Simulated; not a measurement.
# Charge state −1 of Na_i (8-fold void) in NaF (Fm-3m)

How does the lattice of NaF (Fm-3m) respond to Na_i (8-fold void) at charge −1, and which states lie at the filling edge? The model is a cell of 54 host atoms with 1 Na put in.

Main program and level: unnamed code; plane-wave PAW DFT, PBEsol, HSE06 and PBE0 form with 0.526 exact exchange; relaxation and single points of a defect supercell at fixed charge in a uniform background.

## (1) The structure

The cell holds 55 atoms: 28 Na and 27 F. Its edges and angles: a = 9.816 Å, b = 9.816 Å, c = 9.816 Å, α = 60.0°, β = 60.0°, γ = 60.0°. It derives from NaF (space group Fm-3m). Nearest the centre at fractional (0.250, 0.250, 0.917): Na55 at 0.00 Å, Na25 at 2.00 Å, F6 at 2.00 Å, Na29 at 2.00 Å, F12 at 2.00 Å, Na7 at 2.00 Å, Na19 at 2.00 Å, F24 at 2.00 Å. The cell carries charge −1.

Coordinates:

```xyz
55
Lattice="0.0000 6.9412 6.9412 6.9412 0.0000 6.9412 6.9412 6.9412 0.0000" Properties=species:S:1:pos:R:3 pbc="T T T"
Na    0.0000    0.0000    0.0000
F     2.3138    2.3138    2.3138
Na    2.3137    2.3137    0.0000
F     4.6275    4.6275    2.3138
Na    4.6275    4.6275    0.0000
F     6.9412    6.9412    2.3138
Na    2.3137    0.0000    2.3137
F     4.6275    2.3138    4.6275
Na    4.6274    2.3137    2.3137
F     6.9412    4.6275    4.6275
Na    6.9412    4.6275    2.3137
F     9.2550    6.9412    4.6275
Na    4.6275    0.0000    4.6275
F     6.9412    2.3138    6.9412
Na    6.9412    2.3137    4.6275
F     9.2550    4.6275    6.9412
Na    9.2550    4.6275    4.6275
F    11.5687    6.9412    6.9412
Na    0.0000    2.3137    2.3137
F     2.3138    4.6275    4.6275
Na    2.3137    4.6274    2.3137
F     4.6275    6.9412    4.6275
Na    4.6275    6.9412    2.3137
F     6.9412    9.2550    4.6275
Na    2.3137    2.3137    4.6274
F     4.6275    4.6275    6.9412
Na    4.6274    4.6274    4.6274
F     6.9412    6.9412    6.9412
Na    6.9412    6.9412    4.6274
F     9.2550    9.2550    6.9412
Na    4.6275    2.3137    6.9412
F     6.9412    4.6275    9.2550
Na    6.9412    4.6274    6.9412
F     9.2550    6.9412    9.2550
Na    9.2550    6.9412    6.9412
F    11.5687    9.2550    9.2550
Na    0.0000    4.6275    4.6275
F     2.3138    6.9412    6.9412
Na    2.3137    6.9412    4.6275
F     4.6275    9.2550    6.9412
Na    4.6275    9.2550    4.6275
F     6.9412   11.5687    6.9412
Na    2.3137    4.6275    6.9412
F     4.6275    6.9412    9.2550
Na    4.6274    6.9412    6.9412
F     6.9412    9.2550    9.2550
Na    6.9412    9.2550    6.9412
F     9.2550   11.5687    9.2550
Na    4.6275    4.6275    9.2550
F     6.9412    6.9412   11.5687
Na    6.9412    6.9412    9.2550
F     9.2550    9.2550   11.5687
Na    9.2550    9.2550    9.2550
F    11.5687   11.5687   11.5687
Na    8.0981    8.0981    3.4706
```

Screening for the image-charge correction: ε∞ = 1.90, ε0 = 5.29, computed on the host (DFPT, PBEsol).

The cell's shortest repeat is 9.8 Å.

## (2) Relaxation, PBEsol

Each atom starts 0.05 Å or so off its site in a random direction: a symmetric start keeps its symmetry, and would miss off-centre moves and Jahn–Teller distortions. Forces are taken at one point at (¼, ¼, ¼). The cell holds 1 electron more than the neutral one, with a uniform background that keeps it neutral on the whole.

Contents of qm1.relax/input.yaml:

```yaml
crystal:
  lattice:
    - [0.0, 2.31374787, 2.31374787]
    - [2.31374787, 0.0, 2.31374787]
    - [2.31374787, 2.31374787, 0.0]
  atoms:
    - { symbol: Na, position: [0.0, 0.0, 0.0] }
    - { symbol: F, position: [0.5, 0.5, 0.5] }
  supercell: [3, 3, 3]
  defects: [{ interstitial: { symbol: Na, position: [0.25, 0.25, 0.916667] } }]
total_charge: -1
basis:
  ecutwfc: 420
  xc_grid: 2
hamiltonian:
  xc: pbesol
kpoints:
  mp_grid: { grid: [1, 1, 1], shift: [0.25, 0.25, 0.25] }
scf:
  occupations: { method: fixed }
  max_iter: 100
output:
  forces: true
  charged_corrections:
    epsilon: 1.9
    static_epsilon: 5.29
    defect_position: [0.25, 0.25, 0.916667]
relax:
  f_tol: 0.02
  max_steps: 60
  random_displacement: { amplitude: 0.05, seed: 7741 }
checkpoint:
  write: "../qm1.relax.run"
  compress: false
  write_wavefunctions: true
  write_every: 100000
```

The run is started by

```
> dft run input.yaml --threads 32 --pin off --max-ram 84787MiB --backend cuda --events-out ev --progress --plain --runs-dir out --max-vram 78GiB
```

Numbers of over 12 decimals in the logs are rounded to 6 here.

Output:

```text
[... repeated set-up lines and file paths are left out, and long positions are rounded to six places ...]
Engine: dft, aarch64-unknown-linux-gnu
Pseudopotentials: kind: paw
Pseudopotential: Na, paw, valence charge 9, recommended cutoff 420 eV (normal), Na.paw
Pseudopotential: F, paw, valence charge 7, recommended cutoff 420 eV (normal), F.paw
Functional definition: PBEsol
  exchange = pbesol_x
  correlation = pbesol_c
device memory: the entry about to start is reckoned to put 3.3 GiB on a device that reports 182.5 GiB free (of which the cap on the GPU budget leaves the run 78.0 GiB)
GPU FFT provider: cuFFT
GPU libraries: cuBLAS 13.8.1, cuFFT 12.4.0, cuSOLVER 12.3.2
GPU matrix products: emulated (plane waves: as basis.precision tells), large ones in fixed point in workspaces of 1.00 GiB
Crystal: 55 atoms, lattice volume = 668.870 Å³
Basis set: ecut = 420 eV, 13107 PW (Γ), exchange–correlation on 144×144×144 points (8 copies of the dense FFT grid, shifted against one another)
Bands: 276, of which v1, the nominal top of the filled ones, is band 221 counted from 1 (220 counted from 0)
Symmetry: 1 space group operations
k-points: 1
Non-local potential: Na, projectors of the file, l = 0: 3, l = 1: 2, l = 2: 1
Non-local potential: F, projectors of the file, l = 0: 2, l = 1: 2, l = 2: 1
PAW form: soft (Blöchl's): semilocal exchange-correlation on the pseudo side does not see the compensation charge
PAW frozen core: Na, regenerated for the run's functional, and the local potential with it (the file was generated under x = pbe(κ = 0.804, μ = 0.219515), c = pbe(β = 0.066725))
PAW frozen core: F, regenerated for the run's functional, and the local potential with it (the file was generated under x = pbe(κ = 0.804, μ = 0.219515), c = pbe(β = 0.066725))
PAW one-centre angular grid: Na, 110 points (default); XC on 64 Gauss nodes
PAW one-centre angular grid: F, 110 points (default); XC on 64 Gauss nodes
Initial density: superposition of atomic densities (neutral atoms scaled as one to the charged cell's electrons: chi_scale 0, normalization atom), corrected by the library's trained network
Initial wavefunctions: pseudopotential atomic-orbital guess
GPU buffer pool allocated for 373248 grid points (all kernels)
GPU transforms: local potential and band sums: pruned to the plane-wave sphere, on 72×72×72
Functional: x = pbesol(κ = 0.804, μ = 0.123457), c = pbesol(β = 0.046)
SCF iter   1: F=—  HF=-62994.255253 eV  |Δ(HF+E_count)|=         —  Δρ=2.82e-2  dr2=3.95e0  Hψ=918
preconditioner: auto → Resta (q_TF=auto, 2.546 Å⁻¹)  ε∞=2.5  [insulator: Δε(μ)=1.620 eV  Ē_g=23.287 eV  n_scr=168 (ndim 8)  ℏωp=28.2 eV  f_vac=0.111  ε∞_Penn≈2.5]
SCF iter   2: F=—  HF=-62993.295589 eV  |Δ(HF+E_count)|=   9.60e-1  Δρ=8.78e-3  dr2=3.35e-1  Hψ=489
SCF iter   3: F=—  HF=-62993.308352 eV  |Δ(HF+E_count)|=   1.28e-2  Δρ=3.57e-3  dr2=1.07e-1  Hψ=404
SCF iter   4: F=—  HF=-62993.340469 eV  |Δ(HF+E_count)|=   3.21e-2  Δρ=2.15e-3  dr2=2.79e-2  Hψ=311
SCF iter   5: F=—  HF=-62993.343305 eV  |Δ(HF+E_count)|=   2.84e-3  Δρ=4.55e-4  dr2=1.68e-3  Hψ=415
SCF iter   6: F=—  HF=-62993.340013 eV  |Δ(HF+E_count)|=   3.29e-3  Δρ=1.93e-4  dr2=1.78e-4  Hψ=471
SCF iter   7: F=-62993.340027 eV  HF=-62993.340023 eV  |Δ(HF+E_count)|=   9.62e-6  Δρ=2.83e-5  dr2=6.36e-6  Hψ=914
SCF 1 converged in 7 iterations: F = -62993.340027 eV  dr2 = 6.36e-6
  greatest PAW one-centre occupation: 1.002 electrons in one spin orbital (limit 2), on the Na atom at site 54 (counted from 0), in its partial waves of l = 1
relax step   1: F+E_penalty+E_count = -62993.34002703 eV  Δ(F+E_penalty+E_count) = +0.000e0 eV  max|allowed force component| = 2.213e0 eV/Å  Δτ_max = 0.0000 Å  (7 SCF iters, dr2 threshold 1.00e-5 eV, accepted)
[... the SCF cycles and remarks between the steps are left out from here to the last step ...]
relax step   2: F+E_penalty+E_count = -62994.44212063 eV  Δ(F+E_penalty+E_count) = -1.102e0 eV  max|allowed force component| = 1.533e0 eV/Å  Δτ_max = 0.1033 Å  (5 SCF iters, dr2 threshold 1.00e-4 eV, accepted)
relax step   3: F+E_penalty+E_count = -62995.60018496 eV  Δ(F+E_penalty+E_count) = -1.158e0 eV  max|allowed force component| = 4.964e-1 eV/Å  Δτ_max = 0.2000 Å  (6 SCF iters, dr2 threshold 1.00e-4 eV, accepted)
relax step   4: F+E_penalty+E_count = -62995.79412126 eV  Δ(F+E_penalty+E_count) = -1.939e-1 eV  max|allowed force component| = 1.555e-2 eV/Å  Δτ_max = 0.1439 Å  (6 SCF iters, dr2 threshold 2.58e-5 eV, accepted)
iter 1 solved again at ethr=6.94e-10 eV; its pass at ethr=3.10e-3 eV (dr2=3.07e-6 eV) is discarded
SCF iter   1: F=—  HF=-62995.793796 eV  |Δ(HF+E_count)|=         —  Δρ=2.22e-5  dr2=3.09e-6  Hψ=677
SCF iter   2: F=—  HF=-62995.794121 eV  |Δ(HF+E_count)|=   3.25e-4  Δρ=1.32e-5  dr2=1.23e-6  Hψ=446
SCF iter   3: F=—  HF=-62995.794122 eV  |Δ(HF+E_count)|=   7.29e-7  Δρ=1.27e-5  dr2=6.72e-7  Hψ=417
SCF iter   4: F=-62995.794122 eV  HF=-62995.794122 eV  |Δ(HF+E_count)|=   1.18e-7  Δρ=2.29e-6  dr2=1.93e-8  Hψ=903
SCF 5 converged in 4 iterations: F = -62995.794122 eV  dr2 = 1.93e-8
relax step   5: F+E_penalty+E_count = -62995.79412169 eV  Δ(F+E_penalty+E_count) = -4.239e-7 eV  max|allowed force component| = 1.516e-2 eV/Å  Δτ_max = 0.0000 Å  (4 SCF iters, accepted)
NSCF: frozen V_eff on 1 k-points
the band table was solved once a step of the walk had ended and its energy, with any forces and stress, was formed, with the checks that follow a solve (1232 applications of the Hamiltonian). They found nothing against the state; [...]
SCF converged after 4 iterations
Free energy (F): -62995.794122 eV
Harris-Foulkes:  -62995.794122 eV  (|F-HF|=8.60e-9)
Internal energy: -62995.794122 eV  (E = F + TS)
E sigma→0 (E₀):  -62995.794122 eV
Fermi energy:    7.389817 eV
--- Per-component energies (eV) ---
  E_band       = -6397.897862
  E_kinetic    = 9012.647273
  E_local      = -46533.852581  (includes V_loc(G=0)·N_el)
  E_nonlocal   = 5244.876574
  E_hartree    = 16461.365338
  E_xc         = -3239.418513
  E_vxc        = -4183.033946  (∫ρ·V_xc dr)
  E_paw        = -12323.096621  (= ΣΔE_a)
  E_vpaw       = -2861.321312  (= ΣTr[D̂ρ^β])
  E_aug_tail   = 0.053909  (compensation charges beyond the density's cutoff)
  E_ewald      = -31621.046875
  E_core_change = 2.677377  (= ΣΔE_core)
  E_smearing   = -0.000000  (= −TS)
  E_closure    = 0.000000  (closes the sum)
  E_deformation_potential = -13.333939  (in the stress; not in F)
  Σ components = -62995.794122   (vs F -62995.794122, Δ=0.00e0)
--- Forces (eV/Å), atoms counted from 1 ---
  atom   1  Na     0.00325607     0.00203316     0.00417932
  atom   2  F      0.00845640     0.01316441     0.00063907
  [... 3 atoms left out ...]
  atom   6  F     -0.00522708    -0.00992864    -0.01043437
  [... 49 more lines of this table ...]
  max |Σ_I F_I| component: 4.80e-6 eV/Å
--- Charged-cell corrections in eV (Makov–Payne, q = -1.000 e, ε = 5.290) ---
  F (periodic)     = -62995.794122  (uncorrected; the corrections below are reported, never added to it)
  E_corr1          = +0.449495  (monopole, q²α_M/2εL)
  F Makov-Payne    = -62995.344626  (F + E_corr1; no measured alignment; for a localised charge, not one spread in a band: unchecked)
  no potential alignment in this run, which stands beside a crystal: run the host's input off dft write-host-input, and read the two finished runs by dft place-levels (neither reads a slab, a wire or a sheet, whose cell leaves a vacuum)
--- Band table (eV) ---
  k-point 0: bands = ["-46.7155", "-46.2140", "-46.2020", "-46.1966", "-46.1918", "-45.5768", "-45.5732", "-45.5702", "-45.5623", [... rest cut ...]
--- Relaxed structure (5 steps of the walk, 5 accepted, 0 SCFs on fresh bases) ---
  F+E_penalty+E_count = -62995.79412169 eV   max|allowed force component| = 1.516e-2 eV/Å
  atoms:
    - { symbol: Na, position: [-0.001834, -0.001716, -1.6397638183572203e-5] }
    - { symbol: F, position: [0.163622, 0.164929, 0.173868] }
    [... 3 atoms left out ...]
    - { symbol: F, position: [0.164664, 0.163877, 0.829402] }
  [... 49 more lines of this table ...]
```

It took 2.5 s on 1 × NVIDIA GB200 with 32 threads of Arm Neoverse V2, shared host; peak memory 1.3 GiB.

The steps of the relaxation:

```
step  energy less that of the first step (eV)  largest force component (eV/Å)
   1                                   0.0000                          2.2134
   2                                  -1.1021                          1.5332
   3                                  -2.2602                          0.4964
   4                                  -2.4541                          0.0156
   5                                  -2.4541                          0.0152
```

The atoms that moved most (Å, from the sites as typed, ahead of the random displacement, the mean shift of all atoms taken out):

```
atom      dx      dy      dz  length
 Na7   0.236  -0.229  -0.236   0.405
Na25   0.231   0.230   0.233   0.401
Na19  -0.234   0.229  -0.231   0.401
Na29  -0.231  -0.230   0.233   0.401
  F6  -0.044  -0.036  -0.040   0.069
 F12   0.037  -0.038   0.043   0.068
  F2   0.041   0.034  -0.040   0.066
 F24  -0.038   0.034   0.037   0.063
```

The largest force component ends at 0.0152 eV/Å, within the tolerance of 0.02 eV/Å. The energy fell by 2.45 eV, counted from the randomly displaced start.

Neighbours of Na55 at the end:

```
atom  distance (Å)
  F6         2.070
 F12         2.070
  F2         2.070
 F24         2.071
Na29         2.404
 Na7         2.404
Na19         2.406
Na25         2.408
```

## (3) Geometry, HSE06

A change of functional changes the forces, most of all where a carrier localises, so the structure is relaxed again under HSE06.

The sampling is now the zone centre alone.

Contents of qm1.hrelax/input.yaml:

```yaml
crystal:
  checkpoint: "../qm1.relax.run"
  host: checkpoint
total_charge: -1
basis:
  ecutwfc: 420
  xc_grid: 2
hamiltonian:
  xc: hse06
kpoints:
  mp_grid: { grid: [1, 1, 1] }
scf:
  occupations: { method: fixed }
  max_iter: 100
output:
  forces: true
  charged_corrections:
    epsilon: 1.9
    static_epsilon: 5.29
    defect_position: [0.25, 0.25, 0.916667]
relax:
  f_tol: 0.03
  max_steps: 40
  escape_saddle: false
checkpoint:
  read: "../qm1.relax.run"
  write: "../qm1.hrelax.run"
  compress: false
  write_wavefunctions: true
  write_every: 100000
```

Output:

```text
[...]
Warning: checkpoint.read: hamiltonian.xc differs: saved pbesol, current hse06; the SCF iterates under this deck's functional from the saved state
crystal.checkpoint: the structure is that of <dir>, a `relax` run, at its step 5: its result, under pbesol at a charge of -1 e; 55 atoms read, 0 with a starting moment; this deck's functional is hse06; crystal.structure_sha256 for this input is
exact exchange: scf.exx.singularity resolves to wigner_seitz, which cuts the screened interaction at the faces of the exchange supercell's Wigner-Seitz cell, so that each pair interacts once, at the shortest of its separations (the periodic images that this [...]
[...]
davidson cushion auto → on  (no smearing: the cushion is to keep the highest requested band from converging to the state above it; pin scf.eigensolver.cushion to override)
[...]
GPU FFT provider: cuFFT
GPU libraries: cuBLAS 13.8.1, cuFFT 12.4.0, cuSOLVER 12.3.2
[...]
Crystal: 55 atoms, lattice volume = 668.870 Å³
Basis set: ecut = 420 eV, 13107 PW (Γ), exchange–correlation on 144×144×144 points (8 copies of the dense FFT grid, shifted against one another)
Bands: 276, of which v1, the nominal top of the filled ones, is band 221 counted from 1 (220 counted from 0)
Symmetry: 1 space group operations
[...]
k-points: 1
[...]
GPU buffer pool allocated for 373248 grid points (all kernels)
[...]
SCF iter   7: F=-63505.555709 eV  HF=-63505.555709 eV  |Δ(HF+E_count)|=   3.34e-7  Δρ=3.30e-6  dr2=2.51e-8  Hψ=896
SCF 1 converged in 7 iterations: F = -63505.555709 eV  dr2 = 2.51e-8
[...]
Exchange kernel: α = 0.2500, screened, ω = 0.2079 Å⁻¹, Wigner–Seitz truncation, v(0) = 847.1960 eV·Å³, q-mesh 1×1×1, nearest image of the exchange supercell L = 9.82 Å, pair-density grid 40×40×40, without the augmentation charges, whose exchange is taken in [...]
Frozen-core exchange: fock
[...]
SCF iter   6: F=-63505.575461 eV  HF=-63505.575475 eV  |Δ(HF+E_count)|=   1.45e-4  Δρ=6.53e-5  dr2=1.63e-5  Hψ=723
SCF 2 stopped early in 6 iterations: F = -63505.575461 eV  dr2 = 1.63e-5
  Residual-converged pass: ⟨swp⟩=4.0  Hψ=776  notcnv=0  max |occ|·‖R‖ = 6.6e-6 eV (tolerance 6.7e-6 eV)  dr2=1.65e-5  dr2_onsite=1.19e-6  max |Δocc| = 0.0e0
hybrid outer 1: dexx = +8.998e-2 eV, tail = 1.83e-4 eV
SCF iter   1: F=—  HF=-63505.575390 eV  |Δ(HF+E_count)|=         —  Δρ=4.46e-5  dr2=5.69e-6  Hψ=689
[...]
SCF iter   4: F=-63505.575390 eV  HF=-63505.575390 eV  |Δ(HF+E_count)|=   9.67e-8  Δρ=4.70e-6  dr2=2.41e-8  Hψ=756
SCF 3 converged in 4 iterations: F = -63505.575390 eV  dr2 = 2.41e-8
[...]
hybrid outer 2: dexx = +2.707e-6 eV, tail = 8.83e-8 eV, Δε = 2.57e-3 eV (about 6.04e-5 eV left of the loop's levels), ΔF = 7.50e-4 eV/Å (tail 2.23e-4)
WARN: the filled states extend beyond the cell (their overlap across the Brillouin zone is 0.087, against 0 in a metal and nearly 1 for localised states). With one k-point a hybrid's gap, moments and forces can then be wrong. [...]
relax step   1: F+E_penalty+E_count = -63505.57539046 eV  Δ(F+E_penalty+E_count) = +0.000e0 eV  max|allowed force component| = 2.259e-2 eV/Å  Δτ_max = 0.0000 Å  (17 SCF iters, accepted)
hybrid SCF converged: 2 outer / 10 inner (+7 warm-up), last move |dexx| = 2.71e-6 eV, tail = 8.83e-8 eV
Stability not checked: this state was not tested for a lower state beside it, because the functional holds exact exchange (a hybrid, or Hartree-Fock), whose exchange loop this test does not read (fock_operator; see scf.lower_state_search)
Free energy (F): -63505.575390 eV
[...]
Internal energy: -63505.575390 eV  (E = F + TS)
E sigma→0 (E₀):  -63505.575390 eV
Fermi energy:    7.550237 eV
[...]
--- Forces (eV/Å), atoms counted from 1 ---
  atom   1  Na    -0.00301041    -0.00419014    -0.00318579
  atom   2  F     -0.00962927    -0.00489950     0.00753434
  [... 3 atoms left out ...]
  atom   6  F      0.01195472     0.00737898     0.00678405
  [... 49 more lines of this table ...]
  max |Σ_I F_I| component: 5.38e-4 eV/Å
--- Charged-cell corrections in eV (Makov–Payne, q = -1.000 e, ε = 5.290) ---
[...]
E_corr1          = +0.449495  (monopole, q²α_M/2εL)
[...]
--- Band table (eV) ---
[...]
guard bands above this table: 26 of the run's 276 bands. The solve was not asked for them (output.publish_guard_bands: true or output.eigenvalues: true publishes all)
--- Relaxed structure (1 steps of the walk, 1 accepted, 0 SCFs on fresh bases) ---
  F+E_penalty+E_count = -63505.57539046 eV   max|allowed force component| = 2.259e-2 eV/Å
  atoms:
    - { symbol: Na, position: [-0.001834, -0.001716, -1.6397638183572203e-5] }
    - { symbol: F, position: [0.163622, 0.164929, 0.173868] }
    [... 3 atoms left out ...]
    - { symbol: F, position: [0.164664, 0.163877, 0.829402] }
  [... 49 more lines of this table ...]
```

Elapsed: 2.9 s, on 1 × NVIDIA GB200 with 32 threads; peak memory 1.3 GiB.

Hardly anything moved in the relaxation; the energy changed by under 0.2 meV an atom.

The largest force component ends at 0.0226 eV/Å, within the tolerance of 0.03 eV/Å.

[end of part 1 of 2]

[Logs are printed without paths, hosts, clocks, repeated set-up lines and the standing remarks that a program may print on its own settings, such as how far it seeks lower states.]

[Hosts, paths, dates, database ids (printed as entryN), source tags and the programs' standing remarks are cut or masked in the printed files.]

[A defect's name tells the site on which it was built; relaxed atoms can leave that site.]

[For some hosts the program warned that the k-mesh of the response run may be too coarse for force constants and the static dielectric constant; such warnings are not shown here.]
